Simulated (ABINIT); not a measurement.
A series of runs on CdS (Greenockite).

```cif
data_structure
_symmetry_space_group_name_H-M 'P 1'
_symmetry_Int_Tables_number 1
_cell_length_a 4.1370
_cell_length_b 4.1370
_cell_length_c 6.7144
_cell_angle_alpha 90.000
_cell_angle_beta 90.000
_cell_angle_gamma 120.000
_cell_volume 99.52
loop_
_atom_site_label
_atom_site_type_symbol
_atom_site_fract_x
_atom_site_fract_y
_atom_site_fract_z
_atom_site_occupancy
Cd1 Cd 0.66667 0.33333 0.00000 1
Cd2 Cd 0.33333 0.66667 0.50000 1
S3 S 0.66667 0.33333 0.37500 1
S4 S 0.33333 0.66667 0.87500 1
```

The cell and positions come from the Crystallography Open Database and are kept as given unless a step says otherwise.

Binding of the lowest exciton below the direct gap on several meshes. The term is the screened Coulomb energy of one cell of the mesh. Program: ABINIT 10.8.3.

| run | mesh cell's Coulomb term (eV) | binding (eV) |
| --- | --- | --- |
| 12×12×8 | 0.06197 | 0.062 |
| 9×9×6 | 0.08263 | 0.082 |
| 3×3×2 | 0.2479 | 0.207 |

Q: Fit the values against the mesh cell's Coulomb term by a straight line and predict the withheld run, 6×6×4 (mesh cell's Coulomb term = 0.1239). How good is the prediction?

Least squares: the means are x = 0.1308 and y = 0.117 eV; Σ(x − x̄)(y − ȳ) = 0.01601 and Σ(x − x̄)² = 0.02077, so the slope is 0.7708.

binding: 0.016 +0.7708 x eV, with an r.m.s. residual of 0.002 eV. It predicts 0.111 eV; the run gave 0.120 eV, a miss of +0.009 eV, 6 % of the range of the series. The prediction is good.

The binding follows the mesh's own term while the mesh is too coarse to resolve the exciton, and levels off only beyond that, so no converged binding can be read from this line.

Limits: not at the basis limit; no spin-orbit coupling; coarse k mesh.

Wall times in the study that this comes from, which may hold more runs than are used here (ABINIT, PBE, CdS, 4 atoms, cutoff 47 Ha), all on 4 MPI ranks of Arm Neoverse V1, shared host:

| run | k-mesh | bands | empty bands | screening cutoff | wall time |
| --- | --- | --- | --- | --- | --- |
| SCF | 3×3×4 | – | – | – | 53 s |
| states at fixed density | 3×3×2 | 275 | – | – | 6.4 min |
| BSE | 3×3×2 | 27 | 1 | 3 Ha | 4.5 s |
| states at fixed density | 6×6×4 | 38 | – | – | 62 s |
| BSE | 6×6×4 | 27 | 1 | 3 Ha | 13 s |
| states at fixed density | 9×9×6 | 38 | – | – | 2 min |
| BSE | 9×9×6 | 27 | 1 | 3 Ha | 54 s |
| states at fixed density | 12×12×8 | 38 | – | – | 4 min |
| BSE | 12×12×8 | 27 | 1 | 3 Ha | 4.2 min |

Each time is that of one step. Some steps read the files of earlier runs, which need not all be listed here.

[Paths, hosts, dates, memory and timing lines, banners, echoed tables and standing remarks are left out of the program output.]

[Logs are printed without paths, hosts, clocks, repeated set-up lines and the standing remarks that a program may print on its own settings, such as how far it seeks lower states.]

[Runs of the session that timed out or met a known fault of the program may be left out.]

[Hosts, paths, dates, database ids (printed as entryN), source tags and the programs' standing remarks are cut or masked in the printed files.]

[G0W0 gaps are taken among the corrected bands and points alone; a level outside them can change the order at an edge.]

[Where the unnamed code stands beside ABINIT at settings called matched, ABINIT's density can come from a denser mesh and the files from another edition; pairs whose starting gaps differed by over 0.03 eV were left out, so agreement reads better than it is.]
